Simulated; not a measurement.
# Preparing K2SnCl6 (P2_1/c) as a host crystal

Before any defect goes in: K2SnCl6 (P2_1/c) at rest, and how it screens a charge.

Program: an electronic-structure code. Level of theory: plane-wave PAW DFT, PBEsol; relaxation of the host's cell and atoms, in the first sound run; inputs show where later runs differ. Results are calculated unless marked as measured.

### 1. The structure

Symmetry: P2_1/c, No. 14, monoclinic system. The conventional cell has a = 7.103 Å, b = 7.179 Å, c = 12.256 Å, α = 90.00°, β = 125.09°, γ = 90.00°. Nearest to K lie 10 Cl at 3.20 to 3.99 Å. Nearest to Sn lie 6 Cl at 2.44 to 2.45 Å. Nearest to Cl lie 1 Sn at 2.45 Å and 3 K at 3.26 to 3.46 Å. Cl has 1 Sn at 2.45 Å and 3 K at 3.20 to 3.44 Å nearest. Cl has 1 Sn at 2.44 Å and 4 K at 3.24 to 3.99 Å nearest. Farther neighbours and most contacts between anions are not listed.

### 2. Host cell relaxation

Cell and atoms are relaxed together, until forces and stress fall under their thresholds.

The input, cell/input.yaml:

```yaml
crystal:
  lattice:
    - [7.1026018, 0.0, 0.0]
    - [0.0, 7.1793157, 0.0]
    - [-7.046024, 0.0, 10.0286451]
  atoms:
    - { symbol: K, position: [0.73848886, 0.45215249, 0.7491723] }
    - { symbol: K, position: [0.26151114, 0.54784751, 0.2508277] }
    - { symbol: K, position: [0.73848886, 0.04784751, 0.2491723] }
    - { symbol: K, position: [0.26151114, 0.95215249, 0.7508277] }
    - { symbol: Sn, position: [0.0, 0.5, 0.5] }
    - { symbol: Sn, position: [0.0, 0.0, 0.0] }
    - { symbol: Cl, position: [0.77478333, 0.72325617, 0.97374686] }
    - { symbol: Cl, position: [0.69244536, 0.20005658, 0.96867172] }
    - { symbol: Cl, position: [0.77478333, 0.77674383, 0.47374686] }
    - { symbol: Cl, position: [0.22521667, 0.22325617, 0.52625314] }
    - { symbol: Cl, position: [0.69244536, 0.29994342, 0.46867172] }
    - { symbol: Cl, position: [0.30755464, 0.70005658, 0.53132828] }
    - { symbol: Cl, position: [0.8168755, 0.00357543, 0.75945741] }
    - { symbol: Cl, position: [0.30755464, 0.79994342, 0.03132828] }
    - { symbol: Cl, position: [0.1831245, 0.99642457, 0.24054259] }
    - { symbol: Cl, position: [0.22521667, 0.27674383, 0.02625314] }
    - { symbol: Cl, position: [0.1831245, 0.50357543, 0.74054259] }
    - { symbol: Cl, position: [0.8168755, 0.49642457, 0.25945741] }
basis:
  ecutwfc: 420
  xc_grid: 2
hamiltonian:
  xc: pbesol
kpoints:
  mp_grid: { grid: [5, 4, 3] }
scf:
  occupations: { method: fixed }
  max_iter: 100
relax:
  f_tol: 0.005
  max_steps: 60
  cell: {}
output:
  forces: true
  stress: true
checkpoint:
  write: "../cell.run"
  compress: false
  write_wavefunctions: false
  write_every: 100000
```

On the command line:

```
$ dft run input.yaml --threads 4 --pin off --max-ram 7536MiB --backend cpu --events-out ev --progress --plain --runs-dir out
```

Numbers of over 12 decimals in the logs are rounded to 6 here.

The program printed:

```text
[... repeated set-up lines and file paths are left out, and long positions are rounded to six places ...]
Engine: dft, x86_64-unknown-linux-gnu
Pseudopotentials: kind: paw
Pseudopotential: K, paw, valence charge 9, recommended cutoff 420 eV (normal), K.paw
Pseudopotential: Sn, paw, valence charge 14, recommended cutoff 420 eV (normal), Sn.paw
Pseudopotential: Cl, paw, valence charge 7, recommended cutoff 420 eV (normal), Cl.paw
Functional definition: PBEsol
  exchange = pbesol_x
  correlation = pbesol_c
Crystal: 18 atoms, lattice volume = 511.379 Å³
Basis set: ecut = 420 eV, 9975 PW (Γ), exchange–correlation on 96×96×180 points (8 copies of the dense FFT grid, shifted against one another)
Bands: 92, of which v1, the nominal top of the filled ones, is band 74 counted from 1 (73 counted from 0)
Symmetry: 4 space group operations
Space group: P21/c (ITA 14), of the structure as read, at distance tolerance 8.0e-5 Å
k-points: 24 of 60
Non-local potential: K, projectors of the file, l = 0: 3, l = 1: 2, l = 2: 2
Non-local potential: Sn, projectors of the file, l = 0: 2, l = 1: 2, l = 2: 2, l = 3: 2
Non-local potential: Cl, projectors of the file, l = 0: 2, l = 1: 2, l = 2: 2
PAW form: soft (Blöchl's): semilocal exchange-correlation on the pseudo side does not see the compensation charge
PAW frozen core: K, regenerated for the run's functional, and the local potential with it (the file was generated under x = pbe(κ = 0.804, μ = 0.219515), c = pbe(β = 0.066725))
PAW frozen core: Sn, regenerated for the run's functional, and the local potential with it (the file was generated under x = pbe(κ = 0.804, μ = 0.219515), c = pbe(β = 0.066725))
PAW frozen core: Cl, regenerated for the run's functional, and the local potential with it (the file was generated under x = pbe(κ = 0.804, μ = 0.219515), c = pbe(β = 0.066725))
PAW one-centre angular grid: K, 110 points (default); XC on 64 Gauss nodes
PAW one-centre angular grid: Sn, 590 points (default); XC on 64 Gauss nodes
PAW one-centre angular grid: Cl, 110 points (default); XC on 64 Gauss nodes
Initial density: superposition of atomic densities (neutral atoms: chi_scale 0, normalization atom), corrected by the library's trained network
Initial wavefunctions: pseudopotential atomic-orbital guess
Functional: x = pbesol(κ = 0.804, μ = 0.123457), c = pbesol(β = 0.046)
SCF iter   1: F=—  HF=-30719.852437 eV  |F-HF|=—  |Δ(HF+E_count)|=         —  Δρ=3.90e-3  dr2=1.17e-1  ethr=1.77e-3  ⟨swp⟩=4.8  Hψ=7666  notcnv=0  defer=384
preconditioner: auto → Resta (q_TF=auto, 2.219 Å⁻¹)  ε∞=2.9  [insulator: Δε(μ)=2.737 eV  Ē_g=12.923 eV  n_scr=98 (ndim 8)  ℏωp=18.0 eV  f_vac=0.069  ε∞_Penn≈2.9]
SCF iter   2: F=—  HF=-30719.819940 eV  |F-HF|=—  |Δ(HF+E_count)|=   3.25e-2  Δρ=1.38e-3  dr2=9.80e-3  ethr=7.89e-5  ⟨swp⟩=2.0  Hψ=3177  notcnv=0  defer=384
SCF iter   3: F=—  HF=-30719.818033 eV  |F-HF|=—  |Δ(HF+E_count)|=   1.91e-3  Δρ=4.15e-4  dr2=6.85e-4  ethr=6.62e-6  ⟨swp⟩=2.0  Hψ=3651  notcnv=0  defer=360
automatic band count: iteration 3 solves 91 bands in place of 92: the levels show a gap, and the empty bands left out lie too high to hold charge; the band table lists the bands solved (type scf.n_extra_bands for more)
SCF iter   4: F=—  HF=-30719.818239 eV  |F-HF|=—  |Δ(HF+E_count)|=   2.05e-4  Δρ=1.01e-4  dr2=5.96e-5  ethr=4.63e-7  ⟨swp⟩=2.8  Hψ=3132  notcnv=0  defer=360
SCF iter   5: F=—  HF=-30719.818755 eV  |F-HF|=—  |Δ(HF+E_count)|=   5.16e-4  Δρ=2.01e-5  dr2=2.17e-6  ethr=4.03e-8  ⟨swp⟩=2.6  Hψ=3291  notcnv=0  defer=359
SCF iter   6: F=-30719.818760 eV  HF=-30719.818759 eV  |F-HF|=1.16e-7  |Δ(HF+E_count)|=   4.58e-6  Δρ=3.66e-6  dr2=9.93e-8  ethr=6.76e-11  ⟨swp⟩=4.0  Hψ=8964  notcnv=0
SCF 1 converged in 6 iterations: F = -30719.818760 eV  dr2 = 9.93e-8
  greatest PAW one-centre occupation: 0.994 electrons in one spin orbital (limit 2), on the Sn atom at site 5 (counted from 0), in its partial waves of l = 2
relax step   1: F+E_penalty+E_count = -30719.81875953 eV  Δ(F+E_penalty+E_count) = +0.000e0 eV  max|allowed force component| = 1.875e-2 eV/Å  Δτ_max = 0.0000 Å  P = -0.204 GPa  Ω = 511.379 Å³  (6 SCF iters, dr2 threshold 1.00e-7 eV, accepted)
[... the SCF cycles and remarks between the steps are left out from here to the last step ...]
relax step   2: F+E_penalty+E_count = -30719.82453350 eV  Δ(F+E_penalty+E_count) = -5.774e-3 eV  max|allowed force component| = 1.576e-2 eV/Å  Δτ_max = 0.0117 Å  P = -0.087 GPa  Ω = 507.043 Å³  energy of the carried Pulay correction = +4.756e-4 eV  (6 SCF iters, dr2 threshold 1.53e-7 eV, accepted)
relax step   3: F+E_penalty+E_count = -30719.82803954 eV  Δ(F+E_penalty+E_count) = -3.506e-3 eV  max|allowed force component| = 1.050e-2 eV/Å  Δτ_max = 0.0173 Å  P = +0.049 GPa  Ω = 502.278 Å³  energy of the carried Pulay correction = +1.003e-3 eV  (7 SCF iters, dr2 threshold 2.52e-8 eV, accepted)
relax step   4: F+E_penalty+E_count = -30719.83153293 eV  Δ(F+E_penalty+E_count) = -3.493e-3 eV  max|allowed force component| = 1.513e-2 eV/Å  Δτ_max = 0.0437 Å  P = -0.016 GPa  Ω = 505.493 Å³  energy of the carried Pulay correction = +6.467e-4 eV  (8 SCF iters, dr2 threshold 2.15e-8 eV, accepted)
relax step   5: F+E_penalty+E_count = -30719.83231474 eV  Δ(F+E_penalty+E_count) = -7.818e-4 eV  max|allowed force component| = 9.104e-3 eV/Å  Δτ_max = 0.0345 Å  P = -0.004 GPa  Ω = 507.959 Å³  energy of the carried Pulay correction = +3.748e-4 eV  (7 SCF iters, dr2 threshold 1.43e-8 eV, accepted)
relax step   6: F+E_penalty+E_count = -30719.83228914 eV  Δ(F+E_penalty+E_count) = +2.560e-5 eV  max|allowed force component| = 1.091e-2 eV/Å  Δτ_max = 0.0096 Å  P = +0.011 GPa  Ω = 508.520 Å³  energy of the carried Pulay correction = +3.131e-4 eV  (7 SCF iters, dr2 threshold 5.18e-9 eV, accepted)
relax step   7: F+E_penalty+E_count = -30719.83262094 eV  Δ(F+E_penalty+E_count) = -3.318e-4 eV  max|allowed force component| = 8.394e-4 eV/Å  Δτ_max = 0.0083 Å  P = -0.000 GPa  Ω = 508.639 Å³  energy of the carried Pulay correction = +3.001e-4 eV  (6 SCF iters, dr2 threshold 7.44e-9 eV, accepted)
Basis set: ecut = 420 eV, 9961 PW (Γ), exchange–correlation on 96×100×162 points (8 copies of the dense FFT grid, shifted against one another)
Initial wavefunctions: pseudopotential atomic-orbital guess (no wavefunctions were taken with the density)
iter 1 solved again at ethr=7.20e-8 eV; its pass at ethr=3.10e-3 eV (dr2=1.07e-4 eV) is discarded
SCF iter   1: F=—  HF=-30719.832404 eV  |F-HF|=—  |Δ(HF+E_count)|=         —  Δρ=1.41e-5  dr2=9.18e-8  ethr=7.20e-8  ⟨swp⟩=4.2  Hψ=13753  notcnv=0  defer=384
SCF iter   2: F=—  HF=-30719.832392 eV  |F-HF|=—  |Δ(HF+E_count)|=   1.21e-5  Δρ=7.26e-6  dr2=2.49e-8  ethr=6.20e-11  ⟨swp⟩=3.0  Hψ=4298  notcnv=0  defer=384
SCF iter   3: F=—  HF=-30719.832394 eV  |F-HF|=—  |Δ(HF+E_count)|=   1.87e-6  Δρ=3.95e-7  dr2=5.06e-10  ethr=1.69e-11  ⟨swp⟩=2.0  Hψ=3606  notcnv=0  defer=384
SCF iter   4: F=-30719.832394 eV  HF=-30719.832394 eV  |F-HF|=1.53e-10  |Δ(HF+E_count)|=  7.79e-10  Δρ=1.34e-7  dr2=5.12e-11  ethr=1.00e-12  ⟨swp⟩=5.0  Hψ=7764  notcnv=0
SCF 8 converged in 4 iterations: F = -30719.832394 eV  dr2 = 5.12e-11
relax step   8: F+E_penalty+E_count = -30719.83239376 eV  Δ(F+E_penalty+E_count) = +2.272e-4 eV  max|allowed force component| = 8.251e-4 eV/Å  Δτ_max = 0.0000 Å  P = -0.000 GPa  Ω = 508.639 Å³  stress off target by 5.28e-3 GPa  SCF on the basis re-selected at this cell (its energy is not comparable with the rows above)  (4 SCF iters)
basis re-selected at this cell: Δ(F+E_penalty+E_count) = +2.272e-4 eV, ΔP = -0.000 GPa vs the last step (what re-selecting the basis moved, of the pressure what is left beyond the Pulay correction that the steps carried, after the strain that the cell walked [...]
SCF converged after 4 iterations
Free energy (F): -30719.832394 eV
Harris-Foulkes:  -30719.832394 eV  (|F-HF|=1.53e-10)
Internal energy: -30719.832394 eV  (E = F + TS)
E sigma→0 (E₀):  -30719.832394 eV
Fermi energy:    1.582155 eV
--- Per-component energies (eV) ---
  E_band       = -1058.530980
  E_kinetic    = 3320.252681
  E_local      = -8797.930447  (includes V_loc(G=0)·N_el)
  E_nonlocal   = 345.272599
  E_hartree    = 3595.279409
  E_xc         = -2558.213057
  E_vxc        = -2298.436313  (∫ρ·V_xc dr)
  E_paw        = -18894.228747  (= ΣΔE_a)
  E_vpaw       = -818.249275  (= ΣTr[D̂ρ^β])
  E_aug_tail   = 0.001114  (compensation charges beyond the density's cutoff)
  E_ewald      = -7732.208351
  E_core_change = 1.942405  (= ΣΔE_core)
  E_smearing   = -0.000000  (= −TS)
  E_closure    = 0.000000  (closes the sum)
  Σ components = -30719.832394   (vs F -30719.832394, Δ=0.00e0)
--- Forces (eV/Å), atoms counted from 1 ---
  atom   1  K      0.00082511     0.00042421     0.00066787
  atom   2  K     -0.00082511    -0.00042421    -0.00066787
  atom   3  K      0.00082511    -0.00042421     0.00066787
  atom   4  K     -0.00082511     0.00042421    -0.00066787
  atom   5  Sn     0.00000000     0.00000000     0.00000000
  atom   6  Sn    -0.00000000     0.00000000     0.00000000
  atom   7  Cl     0.00074771     0.00021640     0.00065358
  atom   8  Cl    -0.00065356     0.00001109     0.00003927
  atom   9  Cl     0.00074771    -0.00021640     0.00065358
  atom  10  Cl    -0.00074771     0.00021640    -0.00065358
  atom  11  Cl    -0.00065356    -0.00001109     0.00003927
  atom  12  Cl     0.00065356     0.00001109    -0.00003927
  atom  13  Cl    -0.00037001    -0.00009421     0.00069696
  atom  14  Cl     0.00065356    -0.00001109    -0.00003927
  atom  15  Cl     0.00037001     0.00009421    -0.00069696
  atom  16  Cl    -0.00074771    -0.00021640    -0.00065358
  atom  17  Cl     0.00037001    -0.00009421    -0.00069696
  atom  18  Cl    -0.00037001     0.00009421     0.00069696
  max |Σ_I F_I| component: 2.17e-19 eV/Å
--- Stress (GPa, compression-positive) ---
       -0.002136      -0.000000       0.000077
       -0.000000       0.005280      -0.000000
        0.000077      -0.000000      -0.003505
  P = ⅓ Tr σ = -0.0001 GPa (-0.001 kbar)
--- Relaxed structure (7 steps of the walk, 7 accepted, 1 SCFs on fresh bases) ---
  F+E_penalty+E_count = -30719.83239376 eV   max|allowed force component| = 8.251e-4 eV/Å   (the final SCF, on the basis selected at the relaxed cell)
  cell:  # Å, volume = 508.6392 Å³
    - [7.046485, -1.6439609591618712e-18, 0.014807]
    - [-1.6617170801125132e-18, 7.276711, -2.1643751660217056e-18]
    - [-6.969446, -1.3925076418637689e-18, 9.905138]
  atoms:
    - { symbol: K, position: [0.733001, 0.438543, 0.749119] }
    - { symbol: K, position: [0.266999, 0.561457, 0.250881] }
    - { symbol: K, position: [0.733001, 0.061457, 0.249119] }
    - { symbol: K, position: [0.266999, 0.938543, 0.750881] }
    - { symbol: Sn, position: [-5.551115123125783e-17, 0.500000, 0.500000] }
    - { symbol: Sn, position: [0, 0, 0] }
    - { symbol: Cl, position: [0.775591, 0.722885, 0.968699] }
    - { symbol: Cl, position: [0.683690, 0.193154, 0.964159] }
    - { symbol: Cl, position: [0.775591, 0.777115, 0.468699] }
    - { symbol: Cl, position: [0.224409, 0.222885, 0.531301] }
    - { symbol: Cl, position: [0.683690, 0.306846, 0.464159] }
    - { symbol: Cl, position: [0.316310, 0.693154, 0.535841] }
    - { symbol: Cl, position: [0.825668, 0.007472, 0.758071] }
    - { symbol: Cl, position: [0.316310, 0.806846, 0.035841] }
    - { symbol: Cl, position: [0.174332, 0.992528, 0.241929] }
    - { symbol: Cl, position: [0.224409, 0.277115, 0.031301] }
    - { symbol: Cl, position: [0.174332, 0.507472, 0.741929] }
    - { symbol: Cl, position: [0.825668, 0.492528, 0.258071] }
```

Elapsed: 1.8 min, on 4 threads of AMD EPYC 7R32 (Zen 2), shared host; peak memory 1.8 GiB.

Relaxation path:

| step | energy less that of the first step (eV) | largest force component (eV/Å) | pressure (GPa) | volume (Å³) |
| --- | --- | --- | --- | --- |
| 1 | 0.0000 | 0.0187 | -0.20 | 511.38 |
| 2 | -0.0058 | 0.0158 | -0.09 | 507.04 |
| 3 | -0.0093 | 0.0105 | 0.05 | 502.28 |
| 4 | -0.0128 | 0.0151 | -0.02 | 505.49 |
| 5 | -0.0136 | 0.0091 | 0.00 | 507.96 |
| 6 | -0.0135 | 0.0109 | 0.01 | 508.52 |
| 7 | -0.0139 | 0.0008 | 0.00 | 508.64 |
| 8* | -0.0136 | 0.0008 | 0.00 | 508.64 |

Relaxation steps marked * repeat the geometry before them on a plane-wave basis chosen anew for their cell, so energy and pressure can jump there.

The run keeps the 4 symmetry operations that it works with, so distortions that break them were not tested.

| cell as run | before | after | change |
| --- | --- | --- | --- |
| a (Å) | 7.103 | 7.047 | -0.8 % |
| b (Å) | 7.179 | 7.277 | +1.4 % |
| c (Å) | 12.256 | 12.111 | -1.2 % |
| β (°) | 125.09 | 125.01 | -0.1 % |
| volume (Å³/atom) | 28.41 | 28.26 | -0.5 % |

The atoms that moved most (Å, as changes of fractional coordinates times the final cell):

| atom | dx | dy | dz | length |
| --- | --- | --- | --- | --- |
| K4 | 0.038 | -0.099 | 0.001 | 0.106 |
| K1 | -0.038 | -0.099 | -0.001 | 0.106 |
| K3 | -0.038 | 0.099 | -0.001 | 0.106 |
| K2 | 0.038 | 0.099 | 0.001 | 0.106 |
| Cl18 | 0.072 | -0.028 | -0.014 | 0.078 |
| Cl13 | 0.072 | 0.028 | -0.014 | 0.078 |
| Cl15 | -0.072 | -0.028 | 0.014 | 0.078 |
| Cl17 | -0.072 | 0.028 | 0.014 | 0.078 |

Numbers from this step:

```
pressure : -1.20e-4 GPa
```

The relaxation ends with a largest force component of 8.2e-4 eV/Å and a pressure of 0.00 GPa.

[end of part 1 of 4]

[Logs are printed without paths, hosts, clocks, repeated set-up lines and the standing remarks that a program may print on its own settings, such as how far it seeks lower states.]

[Hosts, paths, dates, database ids (printed as entryN), source tags and the programs' standing remarks are cut or masked in the printed files.]

[Runs of the host that timed out are not shown.]

[For some hosts the program warned that the k-mesh of the response run may be too coarse for force constants and the static dielectric constant; such warnings are not always shown.]
